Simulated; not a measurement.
**The vacancy V_C (site 1) in SiC (P6_3mc) at charge +1**

Wanted: the geometry of V_C (site 1) at charge +1 in SiC (P6_3mc), and the states that it brings. We take a cell of 108 host atoms with 1 C taken out.

Calculated with an electronic-structure code; plane-wave PAW DFT, r2SCAN; relaxation and single points of a defect supercell at fixed charge in a uniform background.

### Step 1. Set-up

The cell holds 107 atoms: 54 Si and 53 C. Its edges and angles: a = 9.513 Å, b = 9.513 Å, c = 15.561 Å, α = 90.0°, β = 90.0°, γ = 120.0°. It derives from SiC (space group P6_3mc). Nearest the centre at fractional (0.556, 0.444, 0.542): Si88 at 1.94 Å, Si53 at 1.94 Å, Si100 at 1.94 Å, Si51 at 1.94 Å, C47 at 3.17 Å, C94 at 3.17 Å, C106 at 3.17 Å, C11 at 3.17 Å. The cell carries charge +1.

Screening for the image-charge correction: ε∞ = (7.09, 7.09, 7.35), ε0 = (10.43, 10.43, 10.95), computed on the host (DFPT, PBEsol, on the r2SCAN cell), and a cell off the functional's own equilibrium shifts the ionic part.

The relaxed host is scaled by +3.0 % along all axes; the dielectric constants are those of the unstrained host.

The cell's shortest repeat is 9.5 Å.

Spin is on, and the cell's moment is fixed at 1 μB.

### Step 2. Relaxing the atoms, r2SCAN

Random displacements of about 0.05 Å break the site symmetry at the start, so that the relaxation can reach a distorted minimum if there is one. Forces are taken at one point at (¼, ¼, ¼). The cell holds 1 electron fewer than the neutral one, with a uniform background that keeps it neutral on the whole. The electron count is odd, so at least one spin is unpaired; this run locks the moment at 1 μB.

Input file qp1_M1.relax/input.yaml:

```yaml
crystal:
  lattice:
    - [9.51307478, 0.0, 0.0]
    - [-4.75653739, 8.23856442, 0.0]
    - [0.0, 0.0, 15.56110033]
  atoms:
    - { symbol: Si, position: [0.11111111, 0.22222222, 0.8329854] }
    - { symbol: Si, position: [0.22222222, 0.11111111, 0.3329854] }
    - { symbol: Si, position: [0.22222222, 0.11111111, 0.66650102] }
[... 1 atom line left out ...]
    - { symbol: Si, position: [0.0, 0.0, 0.49972248] }
[... 3 atom lines left out ...]
    - { symbol: C, position: [0.11111111, 0.22222222, 0.70799668] }
[... 1 atom line left out ...]
    - { symbol: C, position: [0.22222222, 0.11111111, 0.54152848] }
[... 2 atom lines left out ...]
    - { symbol: Si, position: [0.22222222, 0.44444444, 0.3329854] }
    - { symbol: Si, position: [0.22222222, 0.44444444, 0.66650102] }
[... 1 atom line left out ...]
    - { symbol: Si, position: [0.0, 0.33333333, 0.49972248] }
[... 5 atom lines left out ...]
    - { symbol: C, position: [0.22222222, 0.44444444, 0.54152848] }
[... 5 atom lines left out ...]
    - { symbol: Si, position: [0.0, 0.66666667, 0.49972248] }
[... 2 atom lines left out ...]
    - { symbol: C, position: [0.0, 0.66666667, 0.37436694] }
[... 4 atom lines left out ...]
    - { symbol: Si, position: [0.44444444, 0.22222222, 0.8329854] }
    - { symbol: Si, position: [0.55555556, 0.11111111, 0.3329854] }
    - { symbol: Si, position: [0.55555556, 0.11111111, 0.66650102] }
[... 1 atom line left out ...]
    - { symbol: Si, position: [0.33333333, 0.0, 0.49972248] }
[... 2 atom lines left out ...]
    - { symbol: C, position: [0.33333333, 0.0, 0.37436694] }
    - { symbol: C, position: [0.44444444, 0.22222222, 0.70799668] }
[... 1 atom line left out ...]
    - { symbol: C, position: [0.55555556, 0.11111111, 0.54152848] }
[... 1 atom line left out ...]
    - { symbol: Si, position: [0.44444444, 0.55555556, 0.8329854] }
    - { symbol: Si, position: [0.55555556, 0.44444444, 0.3329854] }
    - { symbol: Si, position: [0.55555556, 0.44444444, 0.66650102] }
[... 1 atom line left out ...]
    - { symbol: Si, position: [0.33333333, 0.33333333, 0.49972248] }
[... 2 atom lines left out ...]
    - { symbol: C, position: [0.33333333, 0.33333333, 0.37436694] }
    - { symbol: C, position: [0.44444444, 0.55555556, 0.70799668] }
    - { symbol: C, position: [0.55555556, 0.44444444, 0.20799668] }
[... 2 atom lines left out ...]
    - { symbol: Si, position: [0.55555556, 0.77777778, 0.3329854] }
    - { symbol: Si, position: [0.55555556, 0.77777778, 0.66650102] }
[... 1 atom line left out ...]
    - { symbol: Si, position: [0.33333333, 0.66666667, 0.49972248] }
[... 2 atom lines left out ...]
    - { symbol: C, position: [0.33333333, 0.66666667, 0.37436694] }
[... 2 atom lines left out ...]
    - { symbol: C, position: [0.55555556, 0.77777778, 0.54152848] }
[... 5 atom lines left out ...]
    - { symbol: Si, position: [0.66666667, 0.0, 0.49972248] }
[... 3 atom lines left out ...]
    - { symbol: C, position: [0.77777778, 0.22222222, 0.70799668] }
[... 3 atom lines left out ...]
    - { symbol: Si, position: [0.77777778, 0.55555556, 0.8329854] }
    - { symbol: Si, position: [0.88888889, 0.44444444, 0.3329854] }
    - { symbol: Si, position: [0.88888889, 0.44444444, 0.66650102] }
[... 1 atom line left out ...]
    - { symbol: Si, position: [0.66666667, 0.33333333, 0.49972248] }
[... 2 atom lines left out ...]
    - { symbol: C, position: [0.66666667, 0.33333333, 0.37436694] }
    - { symbol: C, position: [0.77777778, 0.55555556, 0.70799668] }
[... 1 atom line left out ...]
    - { symbol: C, position: [0.88888889, 0.44444444, 0.54152848] }
[... 2 atom lines left out ...]
    - { symbol: Si, position: [0.88888889, 0.77777778, 0.3329854] }
    - { symbol: Si, position: [0.88888889, 0.77777778, 0.66650102] }
[... 1 atom line left out ...]
    - { symbol: Si, position: [0.66666667, 0.66666667, 0.49972248] }
[... 2 atom lines left out ...]
    - { symbol: C, position: [0.66666667, 0.66666667, 0.37436694] }
    - { symbol: C, position: [0.77777778, 0.88888889, 0.70799668] }
[... 1 atom line left out ...]
    - { symbol: C, position: [0.88888889, 0.77777778, 0.54152848] }
    - { symbol: C, position: [0.77777778, 0.88888889, 0.04152848] }
  host:
    repeats: [3, 3, 1]
    atoms:
      - { symbol: Si, position: [0.33333333, 0.66666667, 0.8329854] }
      - { symbol: Si, position: [0.66666667, 0.33333333, 0.3329854] }
      # ... 10 more atoms of the perfect host
total_charge: 1
basis:
  ecutwfc: 500
  xc_grid: 2
hamiltonian:
  xc: r2scan
  pseudopotentials: { kind: paw, paw: { folder: soft_1 } }
kpoints:
  mp_grid: { grid: [1, 1, 1], shift: [0.25, 0.25, 0.25] }
magnetization:
  spin_polarized: true
  initial_magnetization: 1
  spin_locking: { lock_magnetization: hard }
scf:
  occupations: { method: fixed }
  max_iter: 80
output:
  forces: true
  charged_corrections:
    epsilon: [7.09, 7.09, 7.35]
    static_epsilon: [10.43, 10.43, 10.95]
    defect_position: [0.555556, 0.444444, 0.541528]
relax:
  f_tol: 0.02
  max_steps: 80
  random_displacement: { amplitude: 0.05, seed: 2039 }
checkpoint:
  write: "../qp1_M1.relax.run"
  compress: false
  write_wavefunctions: true
  write_every: 100000
```

Launch:

```bash
dft run input.yaml --threads 4 --pin off --max-ram 15073MiB --backend cpu --events-out ev --progress --plain --runs-dir out
```

Numbers of over 12 decimals in the logs are rounded to 6 here.

The program printed:

```text
[... repeated set-up lines and file paths are left out, and long positions are rounded to six places ...]
Warning: This run holds its total moment fixed (magnetization.spin_locking.lock_magnetization: hard) and mixes its density by anderson or broyden (scf.mixing.algorithm, typed or taken by auto). [...]
Engine: dft, aarch64-unknown-linux-gnu
Pseudopotentials: kind: paw
Pseudopotential: Si, paw, valence charge 4, recommended cutoff 500 eV (meta_gga), soft_1/Si.paw
Pseudopotential: C, paw, valence charge 4, recommended cutoff 500 eV (meta_gga), soft_1/C.paw
Functional definition: r2SCAN
  parameter k0 = 0.174
  parameter k1 = 0.065
  parameter a1 = 4.9479
  exchange = r2scan_x(k0 = k0, k1 = k1, a1 = a1)
  correlation = r2scan_c
Crystal: 107 atoms, lattice volume = 1219.587 Å³
Basis set: ecut = 500 eV, 30975 PW (Γ), exchange–correlation on 144×144×240 points (8 copies of the dense FFT grid, shifted against one another)
Bands: 321, of which v1, the nominal top of the filled ones, is band 214 counted from 1 (213 counted from 0)
Symmetry: 1 space group operations
k-points: 1
Non-local potential: Si, projectors of the file, l = 0: 2, l = 1: 2, l = 2: 1
Non-local potential: C, projectors of the file, l = 0: 2, l = 1: 2, l = 2: 1
PAW form: soft (Blöchl's): semilocal exchange-correlation on the pseudo side does not see the compensation charge
PAW frozen core: Si, regenerated for the run's functional (the file was generated under x = pbe(κ = 0.804, μ = 0.219515), c = pbe(β = 0.066725))
PAW frozen core: C, regenerated for the run's functional (the file was generated under x = pbe(κ = 0.804, μ = 0.219515), c = pbe(β = 0.066725))
PAW one-centre angular grid: Si, 302 points (default); XC on 160 Gauss nodes
PAW one-centre angular grid: C, 302 points (default); XC on 219 of its mesh's 2255 points in the sphere
Initial density: superposition of atomic densities (chi_scale 0.1, normalization cell)
Starting moments: Σ|m| = 1 μB on 107 of 107 sites
Initial wavefunctions: pseudopotential atomic-orbital guess
Functional: x = r2scan, c = r2scan; τ floored in thin density (d = 2e-4 eV/Å³)
SCF iter   1: F=—  HF=-47946.641605 eV  |F-HF|=—  |Δ(HF+E_count)|=         —  Δρ=6.47e-2 (↑6.42e-2 ↓6.47e-2)  dr2=2.70e2  dr2_τ=6.18e0  dr2_m=4.10e-2  M=1.000 μB ∫|m|=1.008 μB  β_m=1.20  ethr=3.10e-3  ⟨swp⟩=5.0  Hψ=2192  notcnv=0  defer=210
preconditioner: auto → Resta (q_TF=auto, 2.290 Å⁻¹)  ε∞=3.9  [insulator: Δε(μ)=0.211 eV  Ē_g=12.856 eV  n_scr=250 (ndim 8)  ℏωp=22.0 eV  f_vac=0.000  ε∞_Penn≈3.9]
spin=Collinear: Resta preconditioning applied to the charge; magnetization (m = ρ↑ − ρ↓) channel mixes plain (no charge-response kernel on spin).
SCF iter   2: F=—  HF=-47893.350917 eV  |F-HF|=—  |Δ(HF+E_count)|=    5.33e1  Δρ=3.67e-2 (↑3.67e-2 ↓3.67e-2)  dr2=8.33e1  dr2_τ=3.59e-1  dr2_m=3.08e-3  M=1.000 μB ∫|m|=1.115 μB  β_m=1.20  ethr=3.10e-3  ⟨swp⟩=3.0  Hψ=1101  notcnv=0  defer=210  κ⁻¹=1.0e0(r=1)
SCF iter   3: F=—  HF=-47879.227075 eV  |F-HF|=—  |Δ(HF+E_count)|=    1.41e1  Δρ=1.48e-2 (↑1.47e-2 ↓1.48e-2)  dr2=7.32e0  dr2_τ=3.13e-2  dr2_m=7.19e-4  M=1.000 μB ∫|m|=1.216 μB  β_m=1.20  ethr=3.10e-3  ⟨swp⟩=3.0  Hψ=1086  notcnv=0  defer=210  κ⁻¹=5.5e-2(r=2)
SCF iter   4: F=—  HF=-47879.938609 eV  |F-HF|=—  |Δ(HF+E_count)|=   7.12e-1  Δρ=9.90e-3 (↑9.88e-3 ↓9.90e-3)  dr2=2.83e0  dr2_τ=1.35e-2  dr2_m=1.40e-4  M=1.000 μB ∫|m|=1.247 μB  β_m=1.20  ethr=1.71e-3  ⟨swp⟩=2.5  Hψ=742  notcnv=0  defer=210  κ⁻¹=3.8e-3(r=3)
SCF iter   5: F=—  HF=-47880.403064 eV  |F-HF|=—  |Δ(HF+E_count)|=   4.64e-1  Δρ=1.08e-3 (↑1.08e-3 ↓1.07e-3)  dr2=4.71e-2  dr2_τ=6.09e-4  dr2_m=3.61e-4  M=1.000 μB ∫|m|=1.241 μB  β_m=1.20  ethr=6.63e-4  ⟨swp⟩=3.0  Hψ=873  notcnv=0  defer=211  κ⁻¹=5.8e-5(r=4)
SCF iter   6: F=—  HF=-47880.408779 eV  |F-HF|=—  |Δ(HF+E_count)|=   5.71e-3  Δρ=6.44e-4 (↑6.44e-4 ↓6.42e-4)  dr2=1.59e-2  dr2_τ=9.52e-5  dr2_m=7.96e-5  M=1.000 μB ∫|m|=1.201 μB  β_m=1.20  ethr=1.10e-5  ⟨swp⟩=3.0  Hψ=771  notcnv=0  defer=211  κ⁻¹=4.4e-5(r=5)
SCF iter   7: F=—  HF=-47880.412991 eV  |F-HF|=—  |Δ(HF+E_count)|=   4.21e-3  Δρ=3.08e-4 (↑3.04e-4 ↓3.08e-4)  dr2=3.17e-3  dr2_τ=1.55e-5  dr2_m=1.82e-5  M=1.000 μB ∫|m|=1.199 μB  β_m=1.20  ethr=3.73e-6  ⟨swp⟩=3.0  Hψ=771  notcnv=0  defer=211  κ⁻¹=6.5e-6(r=6)
SCF iter   8: F=—  HF=-47880.414387 eV  |F-HF|=—  |Δ(HF+E_count)|=   1.40e-3  Δρ=1.49e-4 (↑1.49e-4 ↓1.47e-4)  dr2=8.25e-4  dr2_τ=3.23e-6  dr2_m=1.13e-5  M=1.000 μB ∫|m|=1.193 μB  β_m=1.20  ethr=7.43e-7  ⟨swp⟩=2.0  Hψ=967  notcnv=0  defer=211  κ⁻¹=3.4e-6(r=7)
SCF iter   9: F=—  HF=-47880.414721 eV  |F-HF|=—  |Δ(HF+E_count)|=   3.34e-4  Δρ=3.96e-5 (↑3.61e-5 ↓3.96e-5)  dr2=6.45e-5  dr2_τ=3.29e-7  dr2_m=2.03e-6  M=1.000 μB ∫|m|=1.193 μB  β_m=1.20  ethr=1.93e-7  ⟨swp⟩=2.0  Hψ=841  notcnv=0  defer=211  κ⁻¹=3.4e-7(r=8)
SCF iter  10: F=—  HF=-47880.414740 eV  |F-HF|=—  |Δ(HF+E_count)|=   1.91e-5  Δρ=2.24e-5 (↑2.24e-5 ↓2.14e-5)  dr2=2.19e-5  dr2_τ=7.89e-8  dr2_m=6.86e-7  M=1.000 μB ∫|m|=1.192 μB  β_m=1.20  ethr=2.34e-9  ⟨swp⟩=4.5  Hψ=1826  notcnv=0  κ⁻¹=1.9e-7(r=8)
SCF iter  11: F=—  HF=-47880.414745 eV  |F-HF|=—  |Δ(HF+E_count)|=   4.85e-6  Δρ=1.39e-5 (↑1.39e-5 ↓1.12e-5)  dr2=9.21e-6  dr2_τ=2.30e-8  dr2_m=1.56e-7  M=1.000 μB ∫|m|=1.192 μB  β_m=1.20  ethr=2.34e-9  ⟨swp⟩=4.5  Hψ=1828  notcnv=0  κ⁻¹=5.1e-7(r=8)
SCF iter  12: F=-47880.414747 eV  HF=-47880.414746 eV  |F-HF|=1.81e-7  |Δ(HF+E_count)|=   1.18e-6  Δρ=6.19e-6 (↑5.99e-6 ↓6.19e-6)  dr2=1.68e-6  dr2_τ=5.80e-9  dr2_m=4.04e-8  M=1.000 μB ∫|m|=1.192 μB  ethr=2.16e-9  ⟨swp⟩=4.0  Hψ=1821  notcnv=0
SCF 1 converged in 12 iterations: F = -47880.414747 eV  dr2 = 1.68e-6
  greatest PAW one-centre occupation: 0.662 electrons in one spin orbital (limit 2), on the Si atom at site 99 (counted from 0), in its partial waves of l = 0
relax step   1: F+E_penalty+E_count = -47880.41474658 eV  Δ(F+E_penalty+E_count) = +0.000e0 eV  max|allowed force component| = 1.944e0 eV/Å  Δτ_max = 0.0000 Å  (12 SCF iters, dr2 threshold 1.00e-5 eV, accepted)
[... the SCF cycles and remarks between the steps are left out from here to the last step ...]
relax step   2: F+E_penalty+E_count = -47882.63325954 eV  Δ(F+E_penalty+E_count) = -2.219e0 eV  max|allowed force component| = 1.036e0 eV/Å  Δτ_max = 0.1948 Å  (8 SCF iters, dr2 threshold 1.00e-4 eV, accepted)
relax step   3: F+E_penalty+E_count = -47883.37277304 eV  Δ(F+E_penalty+E_count) = -7.395e-1 eV  max|allowed force component| = 1.391e-1 eV/Å  Δτ_max = 0.0549 Å  (8 SCF iters, dr2 threshold 6.71e-5 eV, accepted)
[...]
SCF iter   3: F=—  HF=-47883.387350 eV  |F-HF|=—  |Δ(HF+E_count)|=   3.44e-5  Δρ=2.94e-5 (↑2.93e-5 ↓2.94e-5)  dr2=3.52e-5  dr2_τ=8.25e-8  dr2_m=1.87e-8  M=1.000 μB ∫|m|=1.253 μB  β_m=1.20  ethr=4.91e-8  ⟨swp⟩=2.0  Hψ=648  notcnv=0  defer=200  κ⁻¹=3.1e-1(r=2)
SCF iter   4: F=—  HF=-47883.387697 eV  |F-HF|=—  |Δ(HF+E_count)|=   3.47e-4  Δρ=1.03e-5 (↑9.87e-6 ↓1.03e-5)  dr2=3.62e-6  dr2_τ=1.44e-8  dr2_m=2.06e-8  M=1.000 μB ∫|m|=1.253 μB  β_m=1.20  ethr=8.25e-9  ⟨swp⟩=2.0  Hψ=763  notcnv=0  defer=200  κ⁻¹=6.7e-3(r=3)
SCF iter   5: F=—  HF=-47883.387698 eV  |F-HF|=—  |Δ(HF+E_count)|=   1.04e-6  Δρ=3.89e-6 (↑3.88e-6 ↓3.89e-6)  dr2=4.73e-7  dr2_τ=2.62e-9  dr2_m=3.28e-9  M=1.000 μB ∫|m|=1.254 μB  β_m=1.20  ethr=8.49e-10  ⟨swp⟩=2.5  Hψ=802  notcnv=0  defer=200  κ⁻¹=6.5e-4(r=4)
SCF iter   6: F=—  HF=-47883.387698 eV  |F-HF|=—  |Δ(HF+E_count)|=   1.77e-7  Δρ=1.70e-6 (↑1.69e-6 ↓1.70e-6)  dr2=9.76e-8  dr2_τ=5.20e-10  dr2_m=1.42e-9  M=1.000 μB ∫|m|=1.254 μB  β_m=1.20  ethr=2.34e-11  ⟨swp⟩=4.0  Hψ=1844  notcnv=0  κ⁻¹=3.3e-4(r=5)
SCF iter   7: F=—  HF=-47883.387698 eV  |F-HF|=—  |Δ(HF+E_count)|=   4.80e-8  Δρ=5.98e-7 (↑5.98e-7 ↓5.93e-7)  dr2=1.31e-8  dr2_τ=7.00e-11  dr2_m=4.87e-10  M=1.000 μB ∫|m|=1.254 μB  β_m=1.20  ethr=2.29e-11  ⟨swp⟩=4.0  Hψ=1461  notcnv=0  κ⁻¹=3.9e-5(r=6)
SCF iter   8: F=-47883.387698 eV  HF=-47883.387698 eV  |F-HF|=1.74e-9  |Δ(HF+E_count)|=   1.00e-8  Δρ=3.43e-7 (↑3.43e-7 ↓3.21e-7)  dr2=4.34e-9  dr2_τ=1.97e-11  dr2_m=6.45e-11  M=1.000 μB ∫|m|=1.254 μB  ethr=3.06e-12  ⟨swp⟩=4.0  Hψ=1400  notcnv=0
SCF 10 converged in 8 iterations: F = -47883.387698 eV  dr2 = 4.34e-9
relax step  10: F+E_penalty+E_count = -47883.38769808 eV  Δ(F+E_penalty+E_count) = -2.690e-4 eV  max|allowed force component| = 1.287e-2 eV/Å  Δτ_max = 0.0042 Å  (8 SCF iters, accepted)
NSCF: frozen V_eff on 1 k-points
the band table was solved once a step of the walk had ended and its energy, with any forces and stress, was formed, with the checks that follow a solve (3427 applications of the Hamiltonian). They found nothing against the state; [...]
iter 1 solved again at ethr=1.02e-12 eV; its pass at ethr=3.10e-3 eV (dr2=4.35e-9 eV) is discarded
SCF iter   1: F=—  HF=-47883.387698 eV  |F-HF|=—  |Δ(HF+E_count)|=         —  Δρ=3.43e-7 (↑3.43e-7 ↓3.21e-7)  dr2=4.34e-9  dr2_τ=1.97e-11  dr2_m=6.52e-11  M=1.000 μB ∫|m|=1.254 μB  β_m=1.20  ethr=1.02e-12  ⟨swp⟩=3.0  Hψ=2338  notcnv=0
SCF iter   2: F=-47883.387698 eV  HF=-47883.387698 eV  |F-HF|=1.48e-9  |Δ(HF+E_count)|=   1.14e-9  Δρ=2.48e-7 (↑2.48e-7 ↓2.42e-7)  dr2=2.26e-9  dr2_τ=9.68e-12  dr2_m=5.95e-12  M=1.000 μB ∫|m|=1.254 μB  ethr=1.02e-12  ⟨swp⟩=3.0  Hψ=1078  notcnv=0
SCF 11 converged in 2 iterations: F = -47883.387698 eV  dr2 = 2.26e-9
NSCF: frozen V_eff on 1 k-points
the band table was solved once a step of the walk had ended and its energy, with any forces and stress, was formed, with the checks that follow a solve (2060 applications of the Hamiltonian). They found nothing against the state; [...]
SCF converged after 2 iterations
Stability not checked: this state was not tested for a lower state beside it, because the mixer in use, unlike msr1, does not test its closes by its own steps (another_mixer; see scf.mixing.algorithm and scf.lower_state_search)
Magnetization: 1.0000 μB (214.0000 up, 213.0000 down)
Absolute magnetization: 1.2586 μB (∫|ρ↑−ρ↓|, with the PAW one-centre terms)
Spin contamination: 0.0288 ħ² per cell (⟨S²⟩ above its minimum at these occupations)
Per-site moments (μB) at R_I (Å): [(-4.983928020445528e-5, 0.798451), (0.00139102, 0.797381), (0.000409847, 0.797498), [... 104 left out ...]
Free energy (F): -47883.387698 eV
Harris-Foulkes:  -47883.387698 eV  (|F-HF|=1.48e-9)
Internal energy: -47883.387698 eV  (E = F + TS)
E sigma→0 (E₀):  -47883.387698 eV
Fermi energy:    9.471996 (↑ 9.471996, ↓ 7.915933) eV
--- Per-component energies (eV) ---
  E_band       = 958.483784
  E_kinetic    = 6848.759014
  E_local      = -5557.410265  (includes V_loc(G=0)·N_el)
  E_nonlocal   = 2309.620694
  E_hartree    = 1851.808935
  E_xc         = -5330.344552
  E_vxc        = -6159.542013  (∫ρ·V_xc dr)
  E_paw        = -33351.459057  (= ΣΔE_a)
  E_vpaw       = -474.467075  (= ΣTr[D̂ρ^β])
  E_aug_tail   = 0.000811  (compensation charges beyond the density's cutoff)
  E_vtau       = 287.904736  (kinetic-family band-sum trace: ∫τ·v_τ [+ j·A + Jᵃ·Aᵃ] dr)
  E_ewald      = -14648.922874
  E_core_change = -5.440403  (= ΣΔE_core)
  E_smearing   = -0.000000  (= −TS)
  E_closure    = 0.000000  (closes the sum)
  E_deformation_potential = 16.446652  (in the stress; not in F)
  Σ components = -47883.387698   (vs F -47883.387698, Δ=0.00e0)
--- Forces (eV/Å), atoms counted from 1 ---
  atom   1  Si     0.00250248    -0.00088720    -0.00021859
  atom   2  Si    -0.00100109    -0.00146804    -0.00202286
  [... 8 atoms left out ...]
  atom  11  C     -0.00480253     0.00034423    -0.00294750
  [... 11 atoms left out ...]
  atom  23  C     -0.00231049     0.00457258     0.00044341
  [... 23 atoms left out ...]
  atom  47  C      0.00026497     0.00196342     0.00198577
  [... 3 atoms left out ...]
  atom  51  Si     0.00301932    -0.00008176    -0.01155686
  [... 1 atom left out ...]
  atom  53  Si     0.00032481    -0.01287312    -0.00245945
  [... 16 atoms left out ...]
  atom  70  C     -0.00364056     0.00103022     0.00146010
  [... 17 atoms left out ...]
  atom  88  Si     0.00577265    -0.01186654    -0.00007740
  [... 5 atoms left out ...]
  atom  94  C     -0.00200969     0.00143573     0.00082631
  [... 5 atoms left out ...]
  atom 100  Si     0.00206126     0.01105208     0.00175033
  [... 5 atoms left out ...]
  atom 106  C      0.00009697     0.00381033    -0.00196530
  [... 1 atom left out ...]
  max |Σ_I F_I| component: 1.21e-1 eV/Å
--- Charged-cell corrections in eV (Makov–Payne, q = +1.000 e, ε = [10.430, 10.430, 10.950]) ---
  F (periodic)     = -47883.387698  (uncorrected; the corrections below are reported, never added to it)
  E_corr1          = +0.161673  (monopole, q²α_M/2ε̄L, of the cell on which ε is isotropic)
  F Makov-Payne    = -47883.226026  (F + E_corr1; no measured alignment; for a localised charge, not one spread in a band: unchecked)
  no potential alignment in this run, which stands beside a crystal: run the host's input off dft write-host-input, and read the two finished runs by dft place-levels (neither reads a slab, a wire or a sheet, whose cell leaves a vacuum)
--- Band table (eV) ---
  k-point 0 ↑: bands = ["-6.9178", "-6.6550", "-6.4879", "-6.4355", [... 313 left out ...] "16.2379", "16.2841", "16.3134", "16.3596"]
  k-point 0 ↓: bands = ["-6.9063", "-6.6477", "-6.4828", "-6.4214", [... 313 left out ...] "16.2670", "16.3039", "16.3239", "16.3701"]
--- Relaxed structure (10 steps of the walk, 8 accepted, 0 SCFs on fresh bases) ---
  F+E_penalty+E_count = -47883.38769808 eV   max|allowed force component| = 1.287e-2 eV/Å
  atoms:
    - { symbol: Si, position: [0.111357, 0.221739, 0.833245] }
    - { symbol: Si, position: [0.220719, 0.109765, 0.332164] }
    [... 8 atoms left out ...]
    - { symbol: C, position: [0.217907, 0.106441, 0.541599] }
    [... 11 atoms left out ...]
    - { symbol: C, position: [0.222048, 0.444344, 0.541818] }
    [... 23 atoms left out ...]
    - { symbol: C, position: [0.554048, 0.111305, 0.541962] }
    [... 3 atoms left out ...]
    - { symbol: Si, position: [0.557359, 0.446632, 0.674116] }
    [... 1 atom left out ...]
    - { symbol: Si, position: [0.319173, 0.321516, 0.498149] }
    [... 16 atoms left out ...]
    - { symbol: C, position: [0.555361, 0.778532, 0.542076] }
    [... 17 atoms left out ...]
    - { symbol: Si, position: [0.671251, 0.327273, 0.497522] }
    [... 5 atoms left out ...]
    - { symbol: C, position: [0.887899, 0.445692, 0.542004] }
    [... 5 atoms left out ...]
    - { symbol: Si, position: [0.677362, 0.680369, 0.500046] }
    [... 5 atoms left out ...]
    - { symbol: C, position: [0.893372, 0.782041, 0.541914] }
    [... 1 atom left out ...]
```

It took 11 min on 4 threads of Arm Neoverse V2, shared host; peak memory 5.6 GiB.

(Part 1 of 2 ends here.)

[Logs are printed without paths, hosts, clocks, repeated set-up lines and the standing remarks that a program may print on its own settings, such as how far it seeks lower states.]

[Hosts, paths, dates, database ids (printed as entryN), source tags and the programs' standing remarks are cut or masked in the printed files.]

[A defect's name tells the site on which it was built; relaxed atoms can leave that site.]

[For some hosts the program warned that the k-mesh of the response run may be too coarse for force constants and the static dielectric constant; such warnings are not shown here.]
